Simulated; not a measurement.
# Sensitivity of the G0W0 gap of WSe2 (P6_3/mmc)

A base run on WSe2 (P6_3/mmc), then changed inputs.

Method: G0W0 on PBE, plane waves, PAW; PAW set soft_1.

This is a report of a sequence of runs, with most program output left out.

The database entry behind the starting cell differs from later determinations by our own check (a about 0.2 % long), so it need not match the best structure at ambient conditions.

## (1) The structure

Symmetry: P6_3/mmc, No. 194, hexagonal system. Conventional cell: a = 3.290 Å, b = 3.290 Å, c = 12.970 Å, α = 90.00°, β = 90.00°, γ = 120.00°. W has 6 Se at 2.53 Å nearest. Nearest to Se lie 3 W at 2.53 Å. Farther neighbours and most contacts between anions are not listed.

The cell and positions come from the Crystallography Open Database and are kept as given unless a step says otherwise. Spin-orbit coupling is left out unless a step names it.

## (2) The base run: 6×6×2 mesh, 276 empty bands, screening to 100 eV, PAW set soft_1 files

G0W0 replaces the xc potential by the self-energy, built once from these orbitals. Only a window of levels is corrected, while the sums run over the empty bands that the input names. This step takes PAW set soft_1 files.

The input, input.yaml:

```yaml
crystal:
  lattice:
    - [3.29, 0.0, 0.0]
    - [-1.645, 2.8492235785, 0.0]
    - [0.0, 0.0, 12.97]
  atoms:
    - { symbol: W, position: [0.3333333333, 0.6666666667, 0.25] }
    - { symbol: W, position: [0.6666666667, 0.3333333333, 0.75] }
    - { symbol: Se, position: [0.3333333333, 0.6666666667, 0.621] }
    - { symbol: Se, position: [0.6666666667, 0.3333333333, 0.121] }
    - { symbol: Se, position: [0.3333333333, 0.6666666667, 0.879] }
    - { symbol: Se, position: [0.6666666667, 0.3333333333, 0.379] }
kpoints:
  mp_grid: { grid: [6, 6, 2] }
hamiltonian:
  xc: pbe
  pseudopotentials: { kind: paw, paw: { folder: soft_1 } }
scf:
  occupations: { method: fixed }
gw:
  n_empty_bands: 276
  ecut_chi: 100
  qp_bands: [v2, c2]
  qp_kpoints: band_edges
  screening: { model: contour_deformation }
```

Launch:

```console
> dft run input.yaml --threads 2 --pin off --max-ram 73728MiB --backend cuda --events-out ev --progress --plain --runs-dir out --devices 1 --max-vram 13GiB
```

Run time: 39 s. Hardware: 1 × NVIDIA H100 80GB HBM3 (shared by 6 runs) with 2 threads of AMD EPYC 7R13 (Zen 3), shared host; peak memory 1.5 GiB.

This step gave:

* bands summed: 322
* RPA ε∞ on this mesh (eigenvalues): 7.130, 15.40, 15.40
* plane waves in the screening matrix: 291
* q-points in the mesh: 72
* G0W0 gap on the mesh: 1.244 eV
* k of the valence top: 0, 0, 0
* k of the conduction bottom: 0.1667, 0.1667, 0
* starting gap on the mesh: 0.9759 eV
* Z at the valence top: 0.7546
* Z at the conduction bottom: 0.7657
* least direct G0W0 gap on the computed points: 1.944 eV

The gap on the mesh goes from 0.98 eV to 1.24 eV, a correction of +0.27 eV. Between the two edge states, bare exchange in place of the xc potential would open the gap by 4.34 eV, and correlation takes back 4.08 eV.

## (3) Variant: potentials

Other atomic data (norm-conserving) test the pseudisation: the cutoff goes from 420 to 1170.09 eV, with the same valence electrons.

This step: G0W0 on PBE, plane waves, norm-conserving pseudopotentials.

input.yaml: that of step 2 with these lines changed.

```diff
@@ -16,3 +16,3 @@
   xc: pbe
-  pseudopotentials: { kind: paw, paw: { folder: soft_1 } }
+  pseudopotentials: { kind: nc }
 scf:
```

Wall time 63 s (1 × NVIDIA H100 80GB HBM3 (shared by 6 runs) with 2 threads); peak memory 2.3 GiB; 90 s of CPU time.

The G0W0 gap on the mesh is 1.233 eV.

Against the base:

| setting | base | variant |
| --- | --- | --- |
| files | PAW set soft_1 | norm-conserving |

| quantity | variant | base |
| --- | --- | --- |
| starting gap on the mesh | 0.968 | 0.976 |
| G0W0 gap on the mesh | 1.233 | 1.244 |
| least direct G0W0 gap on the computed points | 1.941 | 1.944 |
| Z at the valence top | 0.754 | 0.755 |
| Z at the conduction bottom | 0.765 | 0.766 |

## (4) Variant: potentials

This step: G0W0 on PBE, plane waves, PAW.

input.yaml: that of step 3 with these lines changed.

```diff
@@ -16,3 +16,3 @@
   xc: pbe
-  pseudopotentials: { kind: nc }
+  pseudopotentials: { kind: paw, source: dft }
 scf:
```

The job ended after 36 s (1 × NVIDIA H100 80GB HBM3 (shared by 6 runs) with 2 threads; peak memory 1.9 GiB; 49 s of CPU time).

The G0W0 gap on the mesh is 1.244 eV.

Against the base:

| setting | base | variant |
| --- | --- | --- |
| files | PAW set soft_1 | hard PAW |

| quantity | variant | base |
| --- | --- | --- |
| starting gap on the mesh | 0.977 | 0.976 |
| G0W0 gap on the mesh | 1.244 | 1.244 |
| least direct G0W0 gap on the computed points | 1.948 | 1.944 |
| Z at the valence top | 0.755 | 0.755 |
| Z at the conduction bottom | 0.766 | 0.766 |

## (5) Variant: frequency model

A plasmon pole stands in for the full frequency dependence of the screening; this run shows what that costs in accuracy.

This step: G0W0 on PBE, plane waves, PAW; PAW set soft_1.

input.yaml: that of step 4 with these lines changed.

```diff
@@ -16,3 +16,3 @@
   xc: pbe
-  pseudopotentials: { kind: paw, source: dft }
+  pseudopotentials: { kind: paw, paw: { folder: soft_1 } }
 scf:
@@ -24,2 +24,2 @@
   qp_kpoints: band_edges
-  screening: { model: contour_deformation }
+  screening: { model: godby_needs }
```

Wall time 37 s (1 × NVIDIA H100 80GB HBM3 (shared by 6 runs) with 2 threads); peak memory 1.8 GiB; 53 s of CPU time.

The G0W0 gap on the mesh is 1.259 eV.

Against the base:

| setting | base | variant |
| --- | --- | --- |
| frequency model | contour deformation | plasmon pole |

| quantity | variant | base |
| --- | --- | --- |
| starting gap on the mesh | 0.976 | 0.976 |
| G0W0 gap on the mesh | 1.259 | 1.244 |
| least direct G0W0 gap on the computed points | 2.012 | 1.944 |
| Z at the valence top | 0.795 | 0.755 |
| Z at the conduction bottom | 0.803 | 0.766 |

## (6) What came out

```
base            : 1.24 eV, 39 s
potentials      : 1.23 eV, 63 s
potentials      : 1.24 eV, 36 s
frequency model : 1.26 eV, 37 s
```

In words: Potentials: the gap moves by −0.01 eV (the plane-wave cutoff goes from 420 to 1170.09 eV). Potentials: the gap moves by +0.0002 eV (the plane-wave cutoff goes from 420 to 760 eV). Frequency model: the gap moves by +0.02 eV. All runs here use a coarse mesh and modest cutoffs; they test settings and are not final values. The 6×6×2 mesh is coarse for this cell (its supercell is 20 Å along the shortest edge). The RPA ε∞ on it, from the PBE start, is 7.13 and 15.40; such meshes misread the long-range screening, most where the gap is narrow. The many-body steps are scalar-relativistic: spin-orbit coupling is not in them.

[Paths, hosts, dates, memory and timing lines, banners, echoed tables and standing remarks are left out of the program output.]

[Logs are printed without paths, hosts, clocks, repeated set-up lines and the standing remarks that a program may print on its own settings, such as how far it seeks lower states.]

[Runs of the session that timed out or met a known fault of the program may be left out.]

[Cells called generated may have been cut or substituted from an entry of the Crystallography Open Database or the Materials Project.]

[Hosts, paths, dates, database ids (printed as entryN), source tags and the programs' standing remarks are cut or masked in the printed files.]
